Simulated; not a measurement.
# V_N (site 2) in Al3GaN4 (Pm), charge +2, part 2 of 2

Wanted: the geometry of V_N (site 2) at charge +2 in Al3GaN4 (Pm), and the states that it brings. We take a cell of 96 host atoms with 1 N taken out.

Plane-wave PAW DFT, PBEsol; relaxation and single points of a defect supercell at fixed charge in a uniform background.

So far: Starting point; Relaxation, PBEsol.

### Step 3. Single point on the relaxed structure

Level of this step: plane-wave PAW DFT, PBEsol; single point of a charged defect supercell on the structure relaxed with PBEsol.

The relaxed structure is kept and the sampling changed to a 2×2×2 shifted mesh. This run also reports how far each state near the gap is spread, and the spin density at the nuclei.

The sampling is now a 2×2×2 shifted mesh.

The input, qp2_M1.point/input.yaml:

```yaml
crystal:
  checkpoint: "../qp2_M1.relax.run"
  host: checkpoint
total_charge: 2
basis:
  ecutwfc: 420
  xc_grid: 2
hamiltonian:
  xc: pbesol
kpoints:
  mp_grid: { grid: [2, 2, 2], shift: [0.5, 0.5, 0.5] }
magnetization:
  spin_polarized: true
  initial_magnetization: 1
  spin_locking: { lock_magnetization: hard }
scf:
  occupations: { method: fermi_dirac, width: 0.01 }
  max_iter: 60
output:
  forces: true
  eigenvalues: true
  charged_corrections:
    epsilon: [4.99, 4.79, 4.8]
    static_epsilon: [9.98, 8.63, 8.67]
    defect_position: [0.312562, 0.5, 0.420097]
  eigenstates: { localisation: true }
  populations: true
  efg: {}
  band_densities: [{ bands: [v1, v1] }, { bands: [c1, c1] }]
  write_density: true
  write_potential: true
  volumetric_format: npy
  elf: true
checkpoint:
  read: "../qp2_M1.relax.run"
  write: "../qp2_M1.point.run"
  compress: false
  write_wavefunctions: false
  write_every: 100000
```

On the command line:

```console
> dft run input.yaml --threads 4 --pin off --max-ram 7536MiB --backend cpu --events-out ev --progress --plain --runs-dir out
```

Numbers of over 12 decimals in the logs are rounded to 6 here.

Log:

```text
[...]
crystal.checkpoint: the structure is that of <dir>, a `relax` run, at its step 7: its result, under pbesol at a charge of 2 e; 95 atoms read, 0 with a starting moment; crystal.structure_sha256 for this input is
[...]
Crystal: 95 atoms, lattice volume = 1026.364 Å³
Basis set: ecut = 420 eV, 20007 PW (Γ), exchange–correlation on 144×128×150 points (8 copies of the dense FFT grid, shifted against one another)
Bands: 344, of which v1, the nominal top of the filled ones, is band 249 counted from 1 (248 counted from 0)
Symmetry: 1 space group operations
[...]
k-points: 4 of 8 (time reversal used)
[...]
Stability of the state it starts from, as read at its close in the collinear treatment: not read negative (Ritz values of 1 − χ₀K, real part plus size of imaginary part, from 1.1 to 1.8, by its mixing steps under no symmetry); [...]
Starting moments: Σ|m| = 1 μB on 95 of 95 sites; this step starts from the density that it was given
[...]
iter 1 solved again at ethr=5.57e-8 eV; its pass at ethr=3.10e-3 eV (dr2=2.77e-4 eV) is discarded
[...]
SCF iter   6: F=-81723.868751 eV  HF=-81723.868751 eV  |F-HF|=1.38e-9  |Δ(HF+E_count)|=   7.77e-9  Δρ=3.73e-7 (↑2.95e-7 ↓3.73e-7)  dr2=3.14e-9  dr2_m=4.36e-10  M=1.000 μB ∫|m|=1.033 μB  ethr=8.27e-12  ⟨swp⟩=6.0  Hψ=11865  notcnv=0
SCF 1 converged in 6 iterations: F = -81723.868751 eV  dr2 = 3.14e-9
[...]
SCF converged after 6 iterations
[...]
Magnetization: 1.0000 μB (249.0000 up, 248.0000 down)
Absolute magnetization: 1.0375 μB (∫|ρ↑−ρ↓|, with the PAW one-centre terms)
[...]
Per-site moments (μB) at R_I (Å): [(0.000981246, 0.773295), (0.000422031, 0.778620), (1.1100468317063772e-5, 0.784796), [... 92 left out ...]
Free energy (F): -81723.868751 eV
[...]
Internal energy: -81723.868751 eV  (E = F + TS)
E sigma→0 (E₀):  -81723.868751 eV
Fermi energy:    8.362617 (↑ 9.552356, ↓ 8.078719) eV
[...]
--- Forces (eV/Å), atoms counted from 1 ---
  atom   1  Al     0.00549479     0.00819128     0.00521864
  atom   2  Al     0.00352076     0.00210885    -0.00553566
  [... 17 atoms left out ...]
  atom  20  Ga    -0.00831667     0.00609570    -0.00407115
  [... 3 atoms left out ...]
  atom  24  Al    -0.00162045     0.00743907    -0.00596768
  [... 6 atoms left out ...]
  atom  31  N      0.00212154    -0.00184104     0.00141679
  [... 3 atoms left out ...]
  atom  35  Ga    -0.00648174     0.00098587     0.00718871
  [... 2 atoms left out ...]
  atom  38  N      0.00192021    -0.00062956     0.01514090
  [... 8 atoms left out ...]
  atom  47  N      0.00527413    -0.00014906     0.00791500
  [... 17 atoms left out ...]
  atom  65  Al    -0.01618958     0.00017071     0.00029468
  [... 2 atoms left out ...]
  atom  68  N      0.00591588     0.00776210     0.00252665
  [... 8 atoms left out ...]
  atom  77  N      0.01103460     0.00100764    -0.00717148
  [... 6 atoms left out ...]
  atom  84  N      0.00593126    -0.00797226     0.00086710
  [... 11 atoms left out ...]
  max |Σ_I F_I| component: 6.17e-5 eV/Å
--- PAW observables at the nuclei: V_zz in 10²¹ V/m², potentials from the cell's mean, atoms counted from 1 ---
  [... 38 lines on atoms farther from the defect left out ...]
  atom  20  Ga V_zz =   +18.401061   η = 0.0913   by run symmetry: allowed
            electrostatic potential = -4132.032603 V   contact ρ = 187037.271155 e/Å³   contact ρ_s (e/Å³): all electrons +0.859148, valence +0.858224
  [... 6 lines on atoms farther from the defect left out ...]
  atom  24  Al V_zz =    +7.718432   η = 0.0996   by run symmetry: allowed
[...]
atom  31  N  V_zz =    +2.336469   η = 0.3537   by run symmetry: allowed
[...]
atom  35  Ga V_zz =   +18.390248   η = 0.0910   by run symmetry: allowed
[...]
atom  38  N  V_zz =    +3.039283   η = 0.9479   by run symmetry: allowed
[...]
atom  47  N  V_zz =    +2.342340   η = 0.3549   by run symmetry: allowed
[...]
atom  65  Al V_zz =    +8.759076   η = 0.0098   by run symmetry: allowed
[...]
atom  68  N  V_zz =    +2.092400   η = 0.3967   by run symmetry: allowed
[...]
atom  77  N  V_zz =    +0.727015   η = 0.6593   by run symmetry: allowed
[...]
atom  84  N  V_zz =    +2.092627   η = 0.3967   by run symmetry: allowed
[...]
F Makov-Payne    = n/a  (the rows are of the electrons' constant alone; dft place-levels tells what screens the charge)
[...]
--- Band table (eV; the first three rows and the last of 8) ---
[...]
[... further k-points left out ...]
--- Löwdin populations: 95 sites ---
  site symbol       q [e]    m [muB]
     0     Al      1.9016     0.0038
     1     Al      1.8974     0.0016
  [... 17 atoms left out ...]
    19     Ga     12.3586     0.1804
  [... 3 atoms left out ...]
    23     Al      1.9583     0.1305
  [... 6 atoms left out ...]
    30      N      5.9264     0.0189
  [... 3 atoms left out ...]
    34     Ga     12.3587     0.1809
  [... 2 atoms left out ...]
    37      N      5.8352     0.0301
  [... 8 atoms left out ...]
    46      N      5.9263     0.0190
  [... 17 atoms left out ...]
    64     Al      1.9103     0.0686
  [... 2 atoms left out ...]
    67      N      5.9310     0.0180
  [... 8 atoms left out ...]
    76      N      5.9915     0.0138
  [... 6 atoms left out ...]
    83      N      5.9310     0.0180
  [... 11 atoms left out ...]
  spilling = 0.005428 (of n_electrons = 497.000000)
--- Band densities, each state counted as filled ---
  window                                       electrons  max residual (eV)  cut levels
  bands: [v1, v1]                    1.000000 + 1.000000             2.3e-4           0
  bands: [c1, c1]                    1.000000 + 1.000000             2.4e-4           0
```

It took 6.5 min on 4 threads of Arm Neoverse V1, shared host; peak memory 6.5 GiB; 26 min of CPU time.

The column dr2 measures how far the density is from self-consistency, as an energy; F and HF (Harris–Foulkes) agree once it is small.

Under PBEsol at a 2×2×2 shifted mesh the largest force component on this structure is 0.02 eV/Å.

From eigenstates.tsv, first k-point; energies on the run's zero. The participation number counts the atoms that a state is spread over, of 95; bands count from 0.

```
spin  band  energy (eV)  occupation  participation  largest share on  share
down   242        7.130        1.00           44.9               N94   0.06
down   243        7.186        1.00           47.4               N46   0.05
down   244        7.220        1.00           44.3               N15   0.05
down   245        7.260        1.00           49.5               N78   0.04
down   246        7.440        1.00           45.3               N94   0.05
down   247        7.475        1.00           33.1               N94   0.07
down   248        8.678        0.00           12.4              Ga35   0.16
down   249       11.367        0.00           11.1              Ga20   0.21
down   250       11.607        0.00           20.4              Ga35   0.12
down   251       11.979        0.00           17.2              Al24   0.18
down   252       12.136        0.00           54.2              Al65   0.07
  up   243        7.179        1.00           46.7               N46   0.05
  up   244        7.213        1.00           44.7               N15   0.05
  up   245        7.253        1.00           49.0               N78   0.04
  up   246        7.435        1.00           44.9               N94   0.05
  up   247        7.471        1.00           32.7               N94   0.08
  up   248        8.048        1.00           14.7              Ga35   0.14
  up   249       11.058        0.00            9.4              Ga20   0.22
  up   250       11.310        0.00           15.4              Al24   0.13
  up   251       11.671        0.00           13.8              Al24   0.18
  up   252       12.061        0.00           70.1              Ga20   0.04
  up   253       12.377        0.00           85.0              Al18   0.02
```

Under PBEsol at the first k-point of a 2×2×2 shifted mesh, the highest filled state is spin up, spread over 15 of 95 atoms, and the lowest empty one, 0.63 eV above it, is spin down, spread over 12 of 95 atoms.

Valence electrons by atom (Löwdin), nearest atoms first, with the excess over far atoms of the same element, which can also hold differences between inequivalent host sites (the log counts sites from 0):

```
atom  distance from the centre (Å)  electrons  excess
Ga35                          2.06     12.359   0.095
Ga20                          2.07     12.359   0.095
Al24                          2.09      1.958   0.057
Al65                          2.26      1.910   0.009
 N47                          3.06      5.926   0.011
 N31                          3.06      5.926   0.011
 N84                          3.06      5.931   0.016
 N68                          3.06      5.931   0.016
```

The atoms' spheres hold 0.35 of the 1 μB, none over 0.04 μB.

Contact couplings A = (2/3) μ0 ge μB gN μN ρs / (2S h), for each element's most abundant magnetic isotope:

```
atom  isotope  distance from the centre (Å)  contact spin density (e/Å³)  A (MHz)
Ga35     69Ga                          2.06                        0.868    138.4
Ga20     69Ga                          2.07                        0.859    137.0
 Ga4     69Ga                          4.83                        0.248     39.5
Al24     27Al                          2.09                        0.172     29.7
Al18     27Al                          3.19                       0.0889     15.4
Ga43     69Ga                          4.82                       0.0303      4.8
Ga27     69Ga                          4.82                       0.0300      4.8
Al32     27Al                          4.86                       0.0254      4.4
 Al1     27Al                          4.87                       0.0253      4.4
Ga83     69Ga                          4.82                       0.0262      4.2
```

Spin density in the ac plane at fractional y = 0.500, through the centre, with atoms of Al and N within 0.45 Å of it.

Ten even steps from '0' (-0.001 e/Å³) to '9' (0.060 e/Å³), each cell a mean:
```
0000000000000000000000000000
0000000000000000000000000000
0000000000000000000000000000
0000000000000000000000000000
0000000000000000000000000000
0000000000000000000000000000
0000000000000000000000000000
0000000000000000000000000000
1100000000000000110000000000
3332000000000011110000000000
0152001333100012000000000000
0010025775321000000000000000
0000036997542100000000000000
0000137998754100000000000000
0000137998653100000000000000
0000035776431000000000000000
0000013443210000000000000000
0000001110000000000000000000
0000000000000000000000000000
0000000000000000000000000000
0000000000000000000000000000
0000000000000000000000000000
0000000000000000000000000000
0000000000000000000000000000
```
Columns run along a (10.1 Å), rows up along c (10.8 Å). Atoms in or near the plane, at fractional coordinates: Al at (0.25, 0.08), Al at (0.00, 0.42), N at (0.06, 0.08), Al at (0.24, 0.60), Al at (0.00, 0.92), N at (0.06, 0.58), N at (0.31, 0.92), Al at (0.75, 0.08), Al at (0.54, 0.42), N at (0.56, 0.08), N at (0.81, 0.42), Al at (0.75, 0.59), Al at (0.50, 0.92), N at (0.56, 0.59) and more.

ELF in the ac plane at fractional y = 0.500, through the centre, with atoms of Al and N within 0.45 Å of it. It is the smooth field of the valence electrons, not physical close to the nuclei.

Ten even steps from '0' (0.02) to '9' (0.87), each cell a mean:
```
3563127998983135631279989730
0001027843994000010278349950
0010026866994000100268669940
1111014687752011100146877520
1110001232210111100012322101
0000000000000000000000000000
1110000110000011100000000000
6665310111001367653111110013
8889820001102698887300011026
8349930001103783399400000027
9669950012103786698400121027
9998654665213799985247986326
3564225787533433542379999731
0011125888643000001378349940
0011124787643100011378679830
1111013455322111110147877520
1100001221100111100012322101
0000000000000000000000000000
1110000000000111100000000000
6665311111001366653111110013
9888830011102698887300111026
8349940000003783499400000027
9669940012102786699400121027
9998523798622699985237986325
```
Columns run along a (10.1 Å), rows up along c (10.8 Å). Atoms in or near the plane, at fractional coordinates: Al at (0.25, 0.08), Al at (0.00, 0.42), N at (0.06, 0.08), Al at (0.24, 0.60), Al at (0.00, 0.92), N at (0.06, 0.58), N at (0.31, 0.92), Al at (0.75, 0.08), Al at (0.54, 0.42), N at (0.56, 0.08), N at (0.81, 0.42), Al at (0.75, 0.59), Al at (0.50, 0.92), N at (0.56, 0.59) and more.

Electrostatic potential energy in the ac plane at fractional y = 0.500, through the centre, with atoms of Al and N within 0.45 Å of it. With pseudopotentials it is smooth inside the atoms' cores, unlike the true potential.

Ten even steps from '0' (-40 eV) to '9' (12 eV), each cell a mean:
```
6679999744787666799997447876
8668999400376786689994004767
7678999611686776799996116867
6789999988998667899999889986
9999999999999999999999999999
9999999999999999999999999999
9999999999999999999999999999
9999976679999999999887899999
7558766767999974588766679999
3004768867999940047678768999
5116866667999951168667678999
7789987789999886789876789988
6689999999998666679997448866
8668999999997678668983005767
7679999999997667668995126867
6789999999999766789999889976
9999999999999999999999999999
9999999999999999999999999999
9999999999999999999999999999
9999988889999999999888899999
8558876668999985588766689999
4004767866899940047678668999
5115867767999951168677679999
7779986678999877799866789998
```
Columns run along a (10.1 Å; values clipped at the 3rd and 97th percentile), rows up along c (10.8 Å). Atoms in or near the plane, at fractional coordinates: Al at (0.25, 0.08), Al at (0.00, 0.42), N at (0.06, 0.08), Al at (0.24, 0.60), Al at (0.00, 0.92), N at (0.06, 0.58), N at (0.31, 0.92), Al at (0.75, 0.08), Al at (0.54, 0.42), N at (0.56, 0.08), N at (0.81, 0.42), Al at (0.75, 0.59), Al at (0.50, 0.92), N at (0.56, 0.59) and more.

From the caveats of place-levels on the PBEsol run of this state at a 2×2×2 shifted mesh, each cut to its opening words:

- charge +2 (1 μB): it parts from the run at its places by a charge that spreads by about 2 Å along one vector (1.6 Å or more is wide), by its potential at epsilon [4.99, 4.79, [...]

### Step 4. Summary of results

| Quantity | Value |
| --- | --- |
| charge | +2 |
| total moment | 1.00 μB, locked in the input |
| energy gained in the first finished relaxation of this state as set up | 3.14 eV, from the randomly displaced start |
| largest displacement from the ideal sites | 0.37 Å |
| atoms nearest to the centre | Ga 2.06, Ga 2.07, Al 2.09, Al 2.26, N 3.06, N 3.06, N 3.06, N 3.06, N 3.07, N 3.11, N 3.11, N 3.11 Å |
| highest filled state at the first k-point | spin up, spread over 15 of 95 atoms |
| lowest empty state at the first k-point | 0.63 eV above it, spin down, spread over 12 of 95 atoms |
| largest contact hyperfine coupling | 138 MHz (69Ga, Ga35) |

In words: At charge +2 the cell relaxes by 3.14 eV from its start (a figure that depends in part on that start) in its first finished relaxation; after the last one (PBEsol) atoms stand up to 0.37 Å from the ideal sites; at the first k-point the highest filled state is spread over 15 of 95 atoms and the lowest empty one lies 0.63 eV above it. place-levels (PBEsol) holds charge +2 at 1 μB, and puts (+3/+2) at -0.11 eV and (+2/+1) at -0.05 eV above the valence top, with a gap of 3.48 eV. The energy fell by 3.140 eV from the randomly displaced start; against the sites as typed, Al65 ends farthest off, by 0.37 Å, once the mean shift is taken out. Against a neutral run at the same places, place-levels reads the difference in charge as wide (2.02 Å where it is widest against the cell, wide from 1.63 Å); the carrier so read can be that of either run. Keep in mind: PBEsol makes the gap too small and tends to spread out bound carriers.

[Logs are printed without paths, hosts, clocks, repeated set-up lines and the standing remarks that a program may print on its own settings, such as how far it seeks lower states.]

[Hosts, paths, dates, database ids (printed as entryN), source tags and the programs' standing remarks are cut or masked in the printed files.]

[A defect's name tells the site on which it was built; relaxed atoms can leave that site.]

[For some hosts the program warned that the k-mesh of the response run may be too coarse for force constants and the static dielectric constant; such warnings are not shown here.]
